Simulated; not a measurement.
## Debugging a many-body input for ZnSiAs2 (I-42d)

What is wrong with this input for ZnSiAs2 (I-42d)?

Method: G0W0 on LDA, plane waves, PAW; PAW set soft_1.

## (1) The structure

The structure is tetragonal, space group I-42d (No. 122). Conventional cell: a = 5.607 Å, b = 5.607 Å, c = 10.939 Å, α = 90.00°, β = 90.00°, γ = 90.00°. Zn has 4 As at 2.45 Å nearest. Nearest to Si lie 4 As at 2.37 Å. Nearest to As lie 2 Si at 2.37 Å and 2 Zn at 2.45 Å. Farther neighbours are not listed.

The cell and positions are those that the Materials Project relaxed with its own functionals (PBE, PBE+U or r2SCAN), kept fixed. The default PAW set here is soft_1. Its files were made with PBE.

## (2) First try

File input.yaml:

```yaml
crystal:
  lattice:
    - [-2.8034814401, 2.8034814401, 5.4693400406]
    - [2.8034814401, -2.8034814401, 5.4693400406]
    - [2.8034814401, 2.8034814401, -5.4693400406]
  atoms:
    - { symbol: Zn, position: [0.0, 0.0, 0.0] }
    - { symbol: Zn, position: [0.75, 0.25, 0.5] }
    - { symbol: Si, position: [0.5, 0.5, 0.0] }
    - { symbol: Si, position: [0.25, 0.75, 0.5] }
    - { symbol: As, position: [0.875, 0.86220828, 0.48720828] }
    - { symbol: As, position: [0.13779172, 0.625, 0.01279172] }
    - { symbol: As, position: [0.61220828, 0.125, 0.98720828] }
    - { symbol: As, position: [0.375, 0.38779172, 0.51279172] }
kpoints:
  mp_grid: { grid: [4, 4, 4] }
hamiltonian:
  xc: lda
  pseudopotentials: { kind: paw_fr, paw: { folder: soft_1 }, xc_functional: pbe }
scf:
  occupations: { method: fixed }
magnetization:
  noncollinear: true
  spin_orbit: true
gw:
  n_empty_bands: 181
  ecut_chi: 60
  qp_bands: [v2, c2]
  qp_kpoints: band_edges
  screening: { model: contour_deformation }
```

The run is started by

```sh
$ dft run input.yaml --threads 24 --pin off --max-ram 82944MiB --backend cuda --events-out ev --progress --plain --runs-dir out --devices 1 --max-vram 78GiB
```

Numbers of over 12 decimals in the logs are rounded to 6 here.

What it wrote:

```text
Error: gw: with magnetization.noncollinear: true — the χ₀/Σ pipeline is wired for the unpolarised channel only — spinor oscillator elements and the per-channel sum are not implemented; use an unpolarised deck
```

It took 0.03 s on 24 threads of Arm Neoverse V2, shared host; peak memory 0.035 GiB.

Q: What is the fault?

The input was rejected at the start.

The program's message: “Error: gw: with magnetization.noncollinear: true — the χ₀/Σ pipeline is wired for the unpolarised channel only — spinor oscillator elements and the per-channel sum are not implemented; use an unpolari …”

The fault: spin-orbit coupling. The physics allows it, but this program's G0W0 has no spinor form; spin-orbit coupling is taken from a separate density-functional step.

## (3) A better input

Now the one-shot GW correction: screening in the RPA, then the self-energy of the levels asked for. This step takes PAW set soft_1 files.

Edit input.yaml of step 2 so:

```diff
@@ -18,11 +18,8 @@
   xc: lda
-  pseudopotentials: { kind: paw_fr, paw: { folder: soft_1 }, xc_functional: pbe }
+  pseudopotentials: { kind: paw, paw: { folder: soft_1 }, xc_functional: pbe }
 scf:
   occupations: { method: fixed }
-magnetization:
-  noncollinear: true
-  spin_orbit: true
 gw:
-  n_empty_bands: 181
-  ecut_chi: 60
+  n_empty_bands: 154
+  ecut_chi: 54
   qp_bands: [v2, c2]
```

What it wrote:

```text
GPUs: using 1 of 1 available (devices: 1).
[...]
Crystal: 8 atoms, lattice volume = 171.945 Å³
Basis set: ecut = 420 eV, 3387 PW (Γ)
Bands: 56, of which v1, the nominal top of the filled ones, is band 46 counted from 1 (45 counted from 0)
Symmetry: 8 space group operations
[...]
k-points: 13 of 64 (time reversal used)
[...]
SCF iter   1: F=—  HF=-26806.511109 eV  |F-HF|=—  |Δ(HF+E_count)|=         —  Δρ=3.88e-2  dr2=2.10e0  ethr=3.10e-3  ⟨swp⟩=5.0  Hψ=2572  notcnv=0  defer=95
[...]
SCF iter   9: F=-26805.912185 eV  HF=-26805.912185 eV  |F-HF|=7.62e-9  |Δ(HF+E_count)|=   6.09e-7  Δρ=4.23e-6  dr2=2.26e-8  ethr=1.09e-10  ⟨swp⟩=12.0  Hψ=3451  notcnv=0
SCF 1 converged in 9 iterations: F = -26805.912185 eV  dr2 = 2.26e-8
[...]
NSCF: frozen V_eff on 13 k-points
[...]
SCF converged after 9 iterations
[...]
ik  band        ε_KS         Σx   Σc(E_QP)       V_xc       Z   E_QP_lin       E_QP  E_QP is
     0    45      7.2395   -17.2277     1.4527   -15.8795  0.7660     7.3439     7.3441  root
     0    46      7.3720   -17.2848     1.4486   -15.9250  0.7658     7.4608     7.4610  root
     0    47      8.3123   -11.4139    -3.4183   -15.9383  0.7726     9.4220     9.4184  root
     0    48      8.4416    -7.2454    -3.5235   -11.1577  0.7778     8.8338     8.8304  root
     1    45      6.1358   -16.2909     1.7661   -14.4884  0.7503     6.0995     6.0995  root
     1    46      7.0379   -17.0527     1.5431   -15.5890  0.7632     7.1172     7.1174  root
     1    47      9.0850    -7.8177    -3.6563   -11.9614  0.7732     9.5787     9.5724  root
     1    48      9.5227   -10.0949    -3.7047   -14.5876  0.7599    10.3374    10.3106  root
[...]
12    45      6.1688   -16.4531     1.9264   -14.5021  0.7520     6.1441     6.1441  root
    12    46      6.1688   -16.4531     1.9264   -14.5021  0.7520     6.1441     6.1441  root
    12    47      8.6110    -7.6502    -3.4873   -11.5557  0.7766     9.0333     9.0291  root
    12    48      8.6110    -7.6502    -3.4873   -11.5557  0.7766     9.0333     9.0291  root
```

The job ended after 5.2 s (1 × NVIDIA GB200 (shared by 2 runs) with 24 threads; peak memory 1.4 GiB).

The column dr2 measures how far the density is from self-consistency, as an energy; F and HF (Harris–Foulkes) agree once it is small.

This step gave:

```
bands summed                                 : 200
RPA ε∞ on this mesh (eigenvalues)            : 16.12, 16.12, 18.08
plane waves in the screening matrix          : 147
q-points in the mesh                         : 64
G0W0 gap on the mesh                         : 1.369 eV
k of the valence top                         : 0, 0, 0
k of the conduction bottom                   : 0, 0, 0
starting gap on the mesh                     : 0.9403 eV
Z at the valence top                         : 0.7658
Z at the conduction bottom                   : 0.7778
least direct G0W0 gap on the computed points : 1.369 eV
```

The gap on the mesh goes from 0.94 eV to 1.37 eV, a correction of +0.43 eV, though a band edge has moved to another state.

## (4) Results

```
first try  : refused after 0.03 s
better run : G0W0 gap on the mesh 1.37 eV (4×4×4 mesh, 154 empty bands, screening to 54 eV, PAW set soft_1 files)
```

In words: The second run differs in: start, files, empty bands and screening cutoff (eV). Bands and cutoff are finite, so the gap is not at the basis limit. The miss can reach some tenths of an eV and take either sign; the mesh is an error of its own. The 4×4×4 mesh is coarse for this cell (its supercell is 27 Å along the shortest edge). The RPA ε∞ on it, from the LDA start, is 16.12 and 18.08; such meshes misread the long-range screening, most where the gap is narrow. The many-body steps are scalar-relativistic: spin-orbit coupling is not in them.

[Paths, hosts, dates, memory and timing lines, banners, echoed tables and standing remarks are left out of the program output.]

[Logs are printed without paths, hosts, clocks, repeated set-up lines and the standing remarks that a program may print on its own settings, such as how far it seeks lower states.]

[Runs of the session that timed out or met a known fault of the program may be left out.]

[Cells called generated may have been cut or substituted from an entry of the Crystallography Open Database or the Materials Project.]

[Hosts, paths, dates, database ids (printed as entryN), source tags and the programs' standing remarks are cut or masked in the printed files.]
